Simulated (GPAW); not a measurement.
# A GW chain in GPAW: Cu3N (Pm-3m)

Wanted: ground state, empty states, screening and self-energy for Cu3N (Pm-3m).

Calculated with GPAW 26.7.0; PBE and many-body steps on it, plane waves.

Report form: the programs' logs are mostly left out.

The database entry behind the starting cell differs from later determinations by our own check (0.1 to 0.3 % short, probably kX units), so it need not match the best structure at ambient conditions.

**1. Starting point**

It takes space group Pm-3m (No. 221, cubic). Conventional cell: a = 3.807 Å, b = 3.807 Å, c = 3.807 Å, α = 90.00°, β = 90.00°, γ = 90.00°. Nearest to Cu lie 2 N at 1.90 Å. Nearest to N lie 6 Cu at 1.90 Å. Farther neighbours and most contacts between anions are not listed.

Structure file:

```cif
data_structure
_symmetry_space_group_name_H-M 'Pm-3m'
_symmetry_Int_Tables_number 221
_cell_length_a 3.8070
_cell_length_b 3.8070
_cell_length_c 3.8070
_cell_angle_alpha 90.000
_cell_angle_beta 90.000
_cell_angle_gamma 90.000
_cell_volume 55.18
loop_
_atom_site_label
_atom_site_type_symbol
_atom_site_symmetry_multiplicity
_atom_site_Wyckoff_symbol
_atom_site_fract_x
_atom_site_fract_y
_atom_site_fract_z
_atom_site_occupancy
Cu1 Cu 3 d 0.50000 0.00000 0.00000 1
N1 N 1 a 0.00000 0.00000 0.00000 1
```

The cell and positions come from the Crystallography Open Database and are kept as given unless a step says otherwise.

**2. Ground state**

This step: GPAW 26.7.0; DFT, PBE, plane waves, PAW.

The ground-state density comes first.

run.py reads:

```python
import json
import numpy as np
from gpaw.mpi import world
from ase import Atoms
from gpaw import GPAW, PW, FermiDirac

atoms = Atoms(['Cu', 'Cu', 'Cu', 'N'],
    cell=[[3.8070000000, 0.0000000000, 0.0000000000],
      [0.0000000000, 3.8070000000, 0.0000000000],
      [0.0000000000, 0.0000000000, 3.8070000000]],
    scaled_positions=[[0.5000000000, 0.0000000000, 0.0000000000],
      [0.0000000000, 0.5000000000, 0.0000000000],
      [0.0000000000, 0.0000000000, 0.5000000000],
      [0.0000000000, 0.0000000000, 0.0000000000]],
    pbc=(True, True, True))
calc = GPAW(mode=PW(600),
    xc='PBE',
    kpts={'size': (6, 6, 6), 'gamma': True},
    occupations=FermiDirac(0.001),
    nbands=-8,
    convergence={'density': 1e-6, 'bands': -3},
    maxiter=100,
    txt='gs.txt')
atoms.calc = calc
res = {'energy': atoms.get_potential_energy()}
kpts = calc.get_ibz_k_points()
res['kpts'] = kpts
res['eigenvalues'] = [calc.get_eigenvalues(kpt=k) for k in range(len(kpts))]
res['n_electrons'] = calc.get_number_of_electrons()
calc.write('gs.gpw')

if world.rank == 0:
    with open('result.json', 'w') as f:
        json.dump(res, f, default=lambda x: x.tolist())
```

Launch:

```
mpirun -n 4 gpaw python run.py
```

Wall time 7.7 s (4 MPI ranks of Intel Xeon Platinum 8559C (Emerald Rapids), shared host); peak memory 0.75 GiB; 30 s of CPU time.

Numbers from this step:

```yaml
total_energy: -17.98 eV
gap: 0.1697 eV
k_of_the_valence_top: 0.5, 0.5, 0.5
k_of_the_conduction_bottom: 0.5, 0.5, 0
least_direct_gap: 0.7155 eV
```

The gap is indirect, with the least direct gap 0.55 eV higher.

**3. Bands along the symmetry lines**

Levels along a band path, at the cheap level, show where the edges lie and whether the meshes to come will hold them.

run.py reads:

```python
import json
import numpy as np
from gpaw.mpi import world
from gpaw import GPAW

path = [[0.000000, 0.000000, 0.000000],
    [0.000000, 0.062500, 0.000000],
    [0.000000, 0.125000, 0.000000],
    [0.000000, 0.187500, 0.000000],
    [0.000000, 0.250000, 0.000000],
    [0.000000, 0.312500, 0.000000],
    [0.000000, 0.375000, 0.000000],
    [0.000000, 0.437500, 0.000000],
    [0.000000, 0.500000, 0.000000],
    [0.062500, 0.500000, 0.000000],
    [0.125000, 0.500000, 0.000000],
    [0.187500, 0.500000, 0.000000],
    [0.250000, 0.500000, 0.000000],
    [0.312500, 0.500000, 0.000000],
    [0.375000, 0.500000, 0.000000],
    [0.437500, 0.500000, 0.000000],
    [0.500000, 0.500000, 0.000000],
    [0.437500, 0.437500, 0.000000],
    [0.375000, 0.375000, 0.000000],
    [0.312500, 0.312500, 0.000000],
    [0.250000, 0.250000, 0.000000],
    [0.187500, 0.187500, 0.000000],
    [0.125000, 0.125000, 0.000000],
    [0.062500, 0.062500, 0.000000],
    [0.000000, 0.000000, 0.000000],
    [0.062500, 0.062500, 0.062500],
    [0.125000, 0.125000, 0.125000],
    [0.187500, 0.187500, 0.187500],
    [0.250000, 0.250000, 0.250000],
    [0.312500, 0.312500, 0.312500],
    [0.375000, 0.375000, 0.375000],
    [0.437500, 0.437500, 0.437500],
    [0.500000, 0.500000, 0.500000],
    [0.437500, 0.500000, 0.437500],
    [0.375000, 0.500000, 0.375000],
    [0.312500, 0.500000, 0.312500],
    [0.250000, 0.500000, 0.250000],
    [0.187500, 0.500000, 0.187500],
    [0.125000, 0.500000, 0.125000],
    [0.062500, 0.500000, 0.062500],
    [0.000000, 0.500000, 0.000000],
    [0.500000, 0.500000, 0.500000],
    [0.500000, 0.500000, 0.437500],
    [0.500000, 0.500000, 0.375000],
    [0.500000, 0.500000, 0.312500],
    [0.500000, 0.500000, 0.250000],
    [0.500000, 0.500000, 0.187500],
    [0.500000, 0.500000, 0.125000],
    [0.500000, 0.500000, 0.062500],
    [0.500000, 0.500000, 0.000000]]
calc = GPAW('gs.gpw').fixed_density(kpts=path,
    symmetry='off',
    nbands=29,
    convergence={'bands': 25},
    txt='bands.txt')
res = {}
kpts = calc.get_ibz_k_points()
res['kpts'] = kpts
res['eigenvalues'] = [calc.get_eigenvalues(kpt=k) for k in range(len(kpts))]
res['n_electrons'] = calc.get_number_of_electrons()

if world.rank == 0:
    with open('result.json', 'w') as f:
        json.dump(res, f, default=lambda x: x.tolist())
```

Launch:

```
mpirun -n 4 gpaw python run.py
```

It took 9 s on 4 MPI ranks; peak memory 0.82 GiB.

Numbers from this step:

```yaml
gap: 0.1697 eV
k_of_the_valence_top: 0.5, 0.5, 0.5
k_of_the_conduction_bottom: 0.5, 0.5, 0
least_direct_gap: 0.7034 eV
```

The gap is 0.170 eV, as in the run before at this level.

Electronic bands along the path, in eV, zero at the top of the highest filled band:

```tsv
point	band 16	band 17	band 18	band 19	band 20	band 21	band 22	band 23
Γ	-1.84	-1.84	-1.84	-1.79	1.01	5.31	5.31	6.61
halfway	-1.94	-1.84	-1.66	-1.66	1.51	3.76	5.70	6.88
X	-2.19	-1.84	-1.42	-1.42	1.58	3.35	6.80	7.21
halfway	-2.16	-2.07	-1.18	-1.01	2.24	2.66	4.88	5.86
M	-2.15	-1.08	-1.08	-0.69	0.17	3.57	4.85	4.85
halfway	-2.06	-2.04	-1.30	-1.23	2.17	3.35	4.43	7.12
Γ	-1.84	-1.84	-1.84	-1.79	1.01	5.31	5.31	6.61
halfway	-2.27	-1.85	-0.90	-0.90	2.55	3.85	3.85	4.91
R	-1.88	0.00	0.00	0.00	0.78	0.78	0.78	6.15
halfway	-1.96	-1.95	-1.24	-0.40	2.46	2.85	3.37	5.89
X	-2.19	-1.84	-1.42	-1.42	1.58	3.35	6.80	7.21
jump to R	-1.88	0.00	0.00	0.00	0.78	0.78	0.78	6.15
halfway	-2.05	-0.92	-0.92	-0.28	0.42	3.06	3.06	5.48
M	-2.15	-1.08	-1.08	-0.69	0.17	3.57	4.85	4.85
```

**4. Empty states on the mesh, 4×4×4 mesh, 830 bands**

The sums over transitions need many empty states on a uniform mesh; this step solves for them.

run.py reads:

```python
import json
import numpy as np
from gpaw.mpi import world
from gpaw import GPAW

calc = GPAW('gs.gpw').fixed_density(kpts={'size': (4, 4, 4), 'gamma': True},
    parallel={'domain': 1, 'band': 1},
    txt='nscf.txt')
calc.diagonalize_full_hamiltonian(nbands=830)
calc.write('full.gpw', mode='all')
res = {}
kpts = calc.get_ibz_k_points()
res['kpts'] = kpts
res['eigenvalues'] = [calc.get_eigenvalues(kpt=k) for k in range(len(kpts))]
res['n_electrons'] = calc.get_number_of_electrons()

if world.rank == 0:
    with open('result.json', 'w') as f:
        json.dump(res, f, default=lambda x: x.tolist())
```

Launch:

```
mpirun -n 4 gpaw python run.py
```

Wall time 18 s (4 MPI ranks); peak memory 1.9 GiB; 71 s of CPU time.

This step gave:

| Item | Value |
| --- | --- |
| gap | 0.1697 eV |
| k of the valence top | 0.5, 0.5, 0.5 |
| k of the conduction bottom | 0.5, 0.5, 0 |
| least direct gap | 0.7034 eV |
| k points computed | 10 |
| lowest point of the top converged band, above the valence top | 331.2457 eV |

On this mesh the gap is 0.170 eV.

**5. Screening and self-energy, 4×4×4 mesh, 381 bands, screening to 210 eV**

Now the one-shot GW correction: screening in the RPA, then the self-energy of the levels asked for.

This step: G0W0 on PBE, plane waves, PAW.

run.py reads:

```python
import json
import numpy as np
from gpaw.mpi import world
from gpaw.response.g0w0 import G0W0

gw = G0W0('full.gpw',
    filename='gw',
    kpts=[0, 7, 8, 9],
    bands=(17, 21),
    ecut=210,
    nbands=381,
    integrate_gamma='WS',
    ppa=True)
gw.calculate()
res = {mode: {k: v for k, v in r.items() if k != 'sigma_eskwn'}
       for mode, r in gw.all_results.items()}

if world.rank == 0:
    with open('result.json', 'w') as f:
        json.dump(res, f, default=lambda x: x.tolist())
```

Launch:

```
mpirun -n 4 gpaw python run.py
```

Elapsed: 8.5 min, on 4 MPI ranks; peak memory 1.8 GiB; 34 min of CPU time.

Numbers from this step:

```
G0W0 gap on the mesh                         : 0.09832 eV
least direct G0W0 gap on the computed points : 0.6396 eV
Z at the valence top                         : 0.7213
Z at the conduction bottom                   : 0.7821
starting gap on the mesh                     : 0.1697 eV
k of the valence top                         : 0.5, 0.5, 0.5
k of the conduction bottom                   : 0.5, 0.5, 0
```

The gap on the mesh goes from 0.17 eV to 0.10 eV, a correction of −0.07 eV.

Limits: finite bands, cutoff and mesh; d shell near the gap, gap tends to lie low; coarse k mesh. v1 is the top filled band, c1 the lowest empty one. The levels before and after the correction (eV, zero at the valence-band top of each column):

```tsv
	conduction bottom	valence top
Kohn-Sham	0.17	0.00
G0W0	0.10	0.00
```

```tsv
	level	energy (eV)
Kohn-Sham	(0.5 0.5 0) v2	-1.077
Kohn-Sham	(0.5 0.5 0) v1	-0.691
Kohn-Sham	(0.5 0.5 0) c1	0.170
Kohn-Sham	(0.5 0.5 0) c2	3.570
Kohn-Sham	(0.5 0.5 0.5) v2-v1	0.000
Kohn-Sham	(0.5 0.5 0.5) c1-c2	0.777
G0W0	(0.5 0.5 0) v2	-1.161
G0W0	(0.5 0.5 0) v1	-0.725
G0W0	(0.5 0.5 0) c1	0.098
G0W0	(0.5 0.5 0) c2	4.060
G0W0	(0.5 0.5 0.5) v2-v1	0.000
G0W0	(0.5 0.5 0.5) c1-c2	0.674
```

**6. Where the time went**

Times are wall times on 4 MPI ranks of Intel Xeon Platinum 8559C (Emerald Rapids), shared host, good to a factor of about two.

```tsv
step	time	share	memory (GiB)
ground state	7.7 s	1 %	0.75
bands along the symmetry lines	9 s	2 %	0.82
empty states on the mesh	18 s	3 %	1.9
screening and self-energy	8.5 min	94 %	1.8
```

**7. Outcome**

| Property | Result |
| --- | --- |
| PBE gap | 0.17 eV, indirect |
| G0W0 gap on the mesh | 0.10 eV |
| GW settings | 4×4×4 mesh, 381 bands, screening to 210 eV, Godby-Needs plasmon pole |
| known limits | not at the basis limit; d shell near the gap, gap tends to lie low; coarse k mesh |

What this shows: G0W0 moves the gap on the mesh from 0.17 eV to 0.10 eV (−0.07 eV), with Z of 0.72 and 0.78 at the edges. The dearest step here is «screening and self-energy». Bands and cutoff are finite, so the gap is not at the basis limit. The miss can reach some tenths of an eV and take either sign; the mesh is an error of its own. These stock PAW sets were not made for GW. The 4×4×4 mesh is coarse for this cell, which bears on the long-range parts of exchange and screening. A d shell, filled or nearly so, lies near the gap. One-shot GW converges very slowly in bands there, not always from below, and on a semilocal start the gap tends to come out low; starts rich in exact exchange can overshoot instead.

[Paths, hosts, dates, memory and timing lines, banners, echoed tables and standing remarks are left out of the program output.]

[Logs are printed without paths, hosts, clocks, repeated set-up lines and the standing remarks that a program may print on its own settings, such as how far it seeks lower states.]

[Runs of the session that timed out or met a known fault of the program may be left out.]

[Hosts, paths, dates, database ids (printed as entryN), source tags and the programs' standing remarks are cut or masked in the printed files.]
